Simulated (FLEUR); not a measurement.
## CsNiCl3: parallel and opposed starts

A self-consistent run ends on one state, which hangs on the start. Several orders of CsNiCl3 are started in FLEUR and their energies compared.

Calculated with FLEUR MaX-R8.1; PBE with U = 6 eV on Ni d; all-electron FLAPW, Dirac cores, scalar-relativistic bands.

Most raw output is cut from this account.

## (1) The structure

Symmetry: P6_3/mmc, No. 194, hexagonal system. Conventional cell: a = 7.118 Å, b = 7.118 Å, c = 5.909 Å, α = 90.00°, β = 90.00°, γ = 120.00°. Nearest to Cs lie 12 Cl at 3.56 to 3.69 Å. Ni has 6 Cl at 2.41 Å nearest. Nearest to Cl lie 2 Ni at 2.41 Å and 4 Cs at 3.56 to 3.69 Å. Farther neighbours and most contacts between anions are not listed.

As a file:

```xyz
10
Lattice="7.1185 0.0000 0.0000 -3.5593 6.1648 0.0000 0.0000 0.0000 5.9085" Properties=species:S:1:pos:R:3 pbc="T T T"
Cs    0.0000    4.1099    4.4314
Cs    3.5593    2.0549    1.4771
Ni    0.0000    0.0000    0.0000
Ni    0.0000    0.0000    2.9543
Cl    0.0000    1.9027    1.4771
Cl    5.4707    0.9514    4.4314
Cl    1.9115    5.2134    1.4771
Cl    3.5593    4.2621    4.4314
Cl   -1.9115    5.2134    1.4771
Cl    1.6478    0.9514    4.4314
```

## (2) Start 1: ferro ++

The parallel start comes first: it shows whether parallel moments hold. A Hubbard U acts on the open shell, since semilocal functionals spread its electrons too much.

inpgen writes inp.xml from crystal.txt; cutoffs, mixing, functional, smearing and local orbitals are then set in the file. The k list default-1 (kpts.xml, not shown) is a Γ-centred 4×4×4 mesh; where the ranks do not divide the number of points, some are split in two of half the weight.

inp.xml reads:

```
<?xml version="1.0" encoding="UTF-8" standalone="no"?>
<fleurInput fleurInputVersion="0.39">
   <comment>
      CsNiCl3
   </comment>
   <calculationSetup>
      <cutoffs Kmax="4.29" Gmax="12.9" GmaxXC="12.9" numbands="0"/>
      <scfLoop itmax="120" minDistance="0.0001" maxIterBroyd="15" imix="Anderson" alpha="0.05" precondParam="0.0" spinf="2.0" sdNocoIR="T"/>
      <coreElectrons ctail="T" frcor="F" kcrel="0" coretail_lmax="0"/>
      <xcFunctional name="pbe" relativisticCorrections="F"/>
      <magnetism jspins="2"/>
      <soc l_soc="F" theta="0.0" phi="0.0" spav="F"/>
      <expertModes spex="0" secvar="F"/>
      <geometryOptimization l_f="F" forcealpha="1.0" forcemix="BFGS" epsdisp="0.00001" epsforce="0.00001"/>
      <ldaU l_linMix="F" mixParam="0.05" spinf="1.0"/>
   </calculationSetup>
   <cell>
      <bzIntegration valenceElectrons="96.0" mode="hist" fermiSmearingEnergy="0.00183747">
         <kPointListSelection listName="default-1"/>
         <xi:include xmlns:xi="http://www.w3.org/2001/XInclude" href="kpts.xml"> </xi:include>
      </bzIntegration>
      <xi:include xmlns:xi="http://www.w3.org/2001/XInclude" href="sym.xml"> </xi:include>
      <bulkLattice scale="1.0">
         <bravaisMatrix>
            <row-1>   13.4520154179273046     0.0000000000188973     0.0000000000000000</row-1>
            <row-2>   -6.7260077089636523    11.6497870840208186     0.0000000000000000</row-2>
            <row-3>    0.0000000000000000     0.0000000000000000    11.1654468071990998</row-3>
         </bravaisMatrix>
      </bulkLattice>
   </cell>
   <atomSpecies>
      <species name="Cesium (Cs)" element="Cs" atomicNumber="55">
         <mtSphere radius="2.8" gridPoints="925" logIncrement="0.014"/>
         <atomicCutoffs lmax="10" lnonsphr="8"/>
         <electronConfig flipSpins="F">
            <coreConfig>(1s1/2) (2s1/2) (2p1/2) (2p3/2) (3s1/2) (3p1/2) (3p3/2) (4s1/2) (3d3/2) (3d5/2) (4p1/2) (4p3/2) (4d3/2) (4d5/2)</coreConfig>
            <valenceConfig>(5s1/2) (5p1/2) (5p3/2) (6s1/2)</valenceConfig>
            <stateOccupation state="(6s1/2)" spinUp="0.500000" spinDown="0.500000"/>
         </electronConfig>
         <energyParameters s="6" p="6" d="5" f="4"/>
         <lo type="SCLO" l="0" n="5" eDeriv="0"/>
         <lo type="SCLO" l="1" n="5" eDeriv="0"/>
      </species>
      <species name="Nickel (Ni2.002" element="Ni" atomicNumber="28">
         <mtSphere radius="2.69" gridPoints="889" logIncrement="0.014"/>
         <atomicCutoffs lmax="10" lnonsphr="8"/>
         <electronConfig flipSpins="F">
            <coreConfig>(1s1/2) (2s1/2) (2p1/2) (2p3/2)</coreConfig>
            <valenceConfig>(3s1/2) (3p1/2) (3p3/2) (4s1/2) (3d3/2) (3d5/2)</valenceConfig>
            <stateOccupation state="(3d3/2)" spinUp="2.0" spinDown="1.2"/>
            <stateOccupation state="(3d5/2)" spinUp="3.0" spinDown="1.8"/>
         </electronConfig>
         <energyParameters s="4" p="4" d="3" f="4"/>
         <ldaU l="2" U="6.0" J="0.0" l_amf="F"/>
         <lo type="SCLO" l="0" n="3" eDeriv="0"/>
         <lo type="SCLO" l="1" n="3" eDeriv="0"/>
      </species>
      <species name="Chlorine (Cl)" element="Cl" atomicNumber="17">
         <mtSphere radius="1.75" gridPoints="579" logIncrement="0.02"/>
         <atomicCutoffs lmax="6" lnonsphr="4"/>
         <electronConfig flipSpins="F">
            <coreConfig>(1s1/2) (2s1/2) (2p1/2) (2p3/2)</coreConfig>
            <valenceConfig>(3s1/2) (3p1/2) (3p3/2)</valenceConfig>
            <stateOccupation state="(3p1/2)" spinUp="0.833333" spinDown="0.833333"/>
            <stateOccupation state="(3p3/2)" spinUp="1.666667" spinDown="1.666667"/>
         </electronConfig>
         <energyParameters s="3" p="3" d="3" f="4"/>
      </species>
   </atomSpecies>
   <atomGroups>
      <atomGroup species="Cesium (Cs)">
         <relPos label="                   1">1.000/3.000 -1.000/3.000 -1.000/4.000</relPos>
         <relPos label="                   2">-1.000/3.000 1.000/3.000 1.000/4.000</relPos>
         <force calculate="T" relaxXYZ="TTT"/>
      </atomGroup>
      <atomGroup species="Nickel (Ni2.002">
         <relPos label="                   3">.0000000000 .0000000000 .0000000000</relPos>
         <relPos label="                   4">.0000000000 .0000000000 1.000/2.000</relPos>
         <force calculate="T" relaxXYZ="TTT"/>
      </atomGroup>
      <atomGroup species="Chlorine (Cl)">
         <relPos label="                   5">.1543200000 .3086400000 1.000/4.000</relPos>
         <relPos label="                   6">-.1543200000 .1543200000 -1.000/4.000</relPos>
         <relPos label="                   7">-.3086400000 -.1543200000 1.000/4.000</relPos>
         <relPos label="                   8">-.1543200000 -.3086400000 -1.000/4.000</relPos>
         <relPos label="                   9">.1543200000 -.1543200000 1.000/4.000</relPos>
         <relPos label="                  10">.3086400000 .1543200000 -1.000/4.000</relPos>
         <force calculate="T" relaxXYZ="TTT"/>
      </atomGroup>
   </atomGroups>
   <output dos="F" band="F" slice="F">
      <bandDOS minEnergy="-.5*Htr" maxEnergy="0.5*Htr" sigma="0.015" storeEVData="T"/>
      <plotting iplot="0" polar="F">
         <plot TwoD="T" vec1="  1.0  0.0  0.0" vec2="  0.0  1.0  0.0" vec3="  0.0  0.0  1.0" zero="  0.0  0.0  0.0" file="plot"/>
      </plotting>
      <moessbauerParams electricFieldGradient="F" isomerShift="F" coreHyperfine="F" valenceHyperfine="F"/>
   </output>
</fleurInput>
```

crystal.txt reads:

```
CsNiCl3
&input film=F cartesian=F /
7.11849999998  0.00000000001  0.00000000000
-3.55924999999  6.16480183682  0.00000000000
0.00000000000  0.00000000000  5.90850000000
1.8897261246
1.0 1.0 1.0

10
55 0.33333333333  0.66666666667  0.75000000000
55 0.66666666667  0.33333333333  0.25000000000
28 0.00000000000  0.00000000000  0.00000000000 : 2.002
28 0.00000000000  0.00000000000  0.50000000000 : 2.002
17 0.15432000000  0.30864000000  0.25000000000
17 0.84568000000  0.15432000000  0.75000000000
17 0.69136000000  0.84568000000  0.25000000000
17 0.84568000000  0.69136000000  0.75000000000
17 0.15432000000  0.84568000000  0.25000000000
17 0.30864000000  0.15432000000  0.75000000000

&kpt div1=4 div2=4 div3=4 gamma=T /
```

Launch:

```bash
$ OMP_NUM_THREADS=1 inpgen -f crystal.txt > inpgen.log  # inp.xml is then edited as shown
$ OMP_NUM_THREADS=1 mpirun -n 4 fleur_MPI > fleur.log
```

Elapsed: 15 min, on 4 MPI ranks of Arm Neoverse V1, shared host; peak memory 1.1 GiB.

Spin moment in the muffin-tin sphere by atom:

```csv
atom,spin moment in the muffin-tin sphere (μB)
Cs1,0.00
Cs2,0.00
Ni3,1.68
Ni4,1.68
Cl5,0.07
Cl6,0.07
Cl7,0.07
Cl8,0.07
Cl9,0.07
Cl10,0.07
```

Numbers from this step:

| Property | Result |
| --- | --- |
| free energy | -582095.2804 eV |
| program's band gap on this mesh (in a metal only a level spacing) | 3.092 eV |
| magnetization | 4 μB |
| final state | ferromagnetic |

After 26 cycles the largest moment stands at 1.68 μB.

## (3) Order 2, typed as antiferro +-

An opposed order shows whether neighbours prefer unlike signs.

Edit inp.xml of step 2 so:

```diff
@@ -57,2 +57,16 @@
       </species>
+      <species name="Nickel (Ni-2.002" element="Ni" atomicNumber="28">
+         <mtSphere radius="2.69" gridPoints="889" logIncrement="0.014"/>
+         <atomicCutoffs lmax="10" lnonsphr="8"/>
+         <electronConfig flipSpins="F">
+            <coreConfig>(1s1/2) (2s1/2) (2p1/2) (2p3/2)</coreConfig>
+            <valenceConfig>(3s1/2) (3p1/2) (3p3/2) (4s1/2) (3d3/2) (3d5/2)</valenceConfig>
+            <stateOccupation state="(3d3/2)" spinUp="1.2" spinDown="2.0"/>
+            <stateOccupation state="(3d5/2)" spinUp="1.8" spinDown="3.0"/>
+         </electronConfig>
+         <energyParameters s="4" p="4" d="3" f="4"/>
+         <ldaU l="2" U="6.0" J="0.0" l_amf="F"/>
+         <lo type="SCLO" l="0" n="3" eDeriv="0"/>
+         <lo type="SCLO" l="1" n="3" eDeriv="0"/>
+      </species>
       <species name="Chlorine (Cl)" element="Cl" atomicNumber="17">
@@ -77,2 +91,5 @@
          <relPos label="                   3">.0000000000 .0000000000 .0000000000</relPos>
+         <force calculate="T" relaxXYZ="TTT"/>
+      </atomGroup>
+      <atomGroup species="Nickel (Ni-2.002">
          <relPos label="                   4">.0000000000 .0000000000 1.000/2.000</relPos>
```

Edit crystal.txt of step 2 so:

```diff
@@ -12,3 +12,3 @@
 28 0.00000000000  0.00000000000  0.00000000000 : 2.002
-28 0.00000000000  0.00000000000  0.50000000000 : 2.002
+28 0.00000000000  0.00000000000  0.50000000000 : -2.002
 17 0.15432000000  0.30864000000  0.25000000000
```

The job ended after 21 min (4 MPI ranks; peak memory 1.2 GiB; 85 min of CPU time).

Spin moment in the muffin-tin sphere by atom:

```csv
atom,spin moment in the muffin-tin sphere (μB)
Cs1,0.00
Cs2,0.00
Ni3,1.68
Ni4,-1.68
Cl5,0.00
Cl6,0.00
Cl7,0.00
Cl8,0.00
Cl9,0.00
Cl10,0.00
```

Numbers from this step:

| Quantity | Value |
| --- | --- |
| free energy | -582095.2854 eV |
| program's band gap on this mesh (in a metal only a level spacing) | 3.338 eV |
| magnetization | 0 μB |
| final state | antiferromagnetic |

It lies 2.52 meV a seeded atom under the first start, and its largest moment is 1.68 μB against 1.68 μB.

## (4) Start 3: no spin polarisation

A spinless run shows what the cell costs with no moments; under a U that can hold a penalty on part-filled orbitals beside the lost exchange.

Edit inp.xml of step 3 so:

```diff
@@ -10,3 +10,3 @@
       <xcFunctional name="pbe" relativisticCorrections="F"/>
-      <magnetism jspins="2"/>
+      <magnetism jspins="1"/>
       <soc l_soc="F" theta="0.0" phi="0.0" spav="F"/>
@@ -43,3 +43,3 @@
       </species>
-      <species name="Nickel (Ni2.002" element="Ni" atomicNumber="28">
+      <species name="Nickel (Ni)" element="Ni" atomicNumber="28">
          <mtSphere radius="2.69" gridPoints="889" logIncrement="0.014"/>
@@ -49,18 +49,4 @@
             <valenceConfig>(3s1/2) (3p1/2) (3p3/2) (4s1/2) (3d3/2) (3d5/2)</valenceConfig>
-            <stateOccupation state="(3d3/2)" spinUp="2.0" spinDown="1.2"/>
-            <stateOccupation state="(3d5/2)" spinUp="3.0" spinDown="1.8"/>
-         </electronConfig>
-         <energyParameters s="4" p="4" d="3" f="4"/>
-         <ldaU l="2" U="6.0" J="0.0" l_amf="F"/>
-         <lo type="SCLO" l="0" n="3" eDeriv="0"/>
-         <lo type="SCLO" l="1" n="3" eDeriv="0"/>
-      </species>
-      <species name="Nickel (Ni-2.002" element="Ni" atomicNumber="28">
-         <mtSphere radius="2.69" gridPoints="889" logIncrement="0.014"/>
-         <atomicCutoffs lmax="10" lnonsphr="8"/>
-         <electronConfig flipSpins="F">
-            <coreConfig>(1s1/2) (2s1/2) (2p1/2) (2p3/2)</coreConfig>
-            <valenceConfig>(3s1/2) (3p1/2) (3p3/2) (4s1/2) (3d3/2) (3d5/2)</valenceConfig>
-            <stateOccupation state="(3d3/2)" spinUp="1.2" spinDown="2.0"/>
-            <stateOccupation state="(3d5/2)" spinUp="1.8" spinDown="3.0"/>
+            <stateOccupation state="(3d3/2)" spinUp="1.600000" spinDown="1.600000"/>
+            <stateOccupation state="(3d5/2)" spinUp="2.400000" spinDown="2.400000"/>
          </electronConfig>
@@ -89,7 +75,4 @@
       </atomGroup>
-      <atomGroup species="Nickel (Ni2.002">
+      <atomGroup species="Nickel (Ni)">
          <relPos label="                   3">.0000000000 .0000000000 .0000000000</relPos>
-         <force calculate="T" relaxXYZ="TTT"/>
-      </atomGroup>
-      <atomGroup species="Nickel (Ni-2.002">
          <relPos label="                   4">.0000000000 .0000000000 1.000/2.000</relPos>
```

Edit crystal.txt of step 3 so:

```diff
@@ -11,4 +11,4 @@
 55 0.66666666667  0.33333333333  0.25000000000
-28 0.00000000000  0.00000000000  0.00000000000 : 2.002
-28 0.00000000000  0.00000000000  0.50000000000 : -2.002
+28 0.00000000000  0.00000000000  0.00000000000
+28 0.00000000000  0.00000000000  0.50000000000
 17 0.15432000000  0.30864000000  0.25000000000
```

Wall time 6.5 min (4 MPI ranks); peak memory 0.99 GiB.

Numbers from this step:

| Property | Result |
| --- | --- |
| free energy | -582090.6011 eV |
| program's band gap on this mesh (in a metal only a level spacing) | 0.002966 eV |
| final state | non-magnetic (no spin polarisation) |

It lies 2340 meV a seeded atom over the first start.

## (5) Ranking

Free energies are divided by the number of seeded atoms.

Orders:

```
               start        final state  typed order kept  energy over the lowest (meV a seeded atom)  largest sphere moment (μB)  net moment (μB a primitive cell)  mesh matched  CPU time (s)
            ferro ++      ferromagnetic               yes                                       2.516                       1.676                                 4           yes          3693
        antiferro +-  antiferromagnetic               yes                                           0                       1.675                                 0           yes          5110
no spin polarisation       non-magnetic                 -                                        2342                           0                                 0           yes          1553
```

## (6) Results

```json
{
  "lowest state found": "antiferromagnetic (typed antiferro +-)",
  "largest site spin moment": "1.68 μB",
  "next finished state": "ferromagnetic, 2.52 meV a seeded atom higher",
  "spinless run over the lowest (under a U no clean measure of the moments)": "2342 meV a seeded atom"
}
```

What this shows: The lowest state found is antiferromagnetic, reached from the start antiferro +-, with moments up to 1.68 μB. The two lowest states lie so close that the mesh, the functional or spin–orbit coupling could swap them. Under a U a spinless run can be left with part-filled orbitals, which the U penalises, or fall into a low-spin state, so its energy is no clean measure of what the moments gain. Only 3 starts were tried; other patterns of signs, canted and longer-period orders were not.

[Logs and program files are shortened in this print: banners, set-up blocks, solver, clock and traceback lines can be left out without a mark of their own.]

[Logs are printed without paths, hosts, clocks, repeated set-up lines and the standing remarks that a program may print on its own settings, such as how far it seeks lower states.]

[Hosts, paths, dates, database ids (printed as entryN), source tags and the programs' standing remarks are cut or masked in the printed files.]

[Where a cell is said to come from a database of computed structures, the database is the Materials Project.]
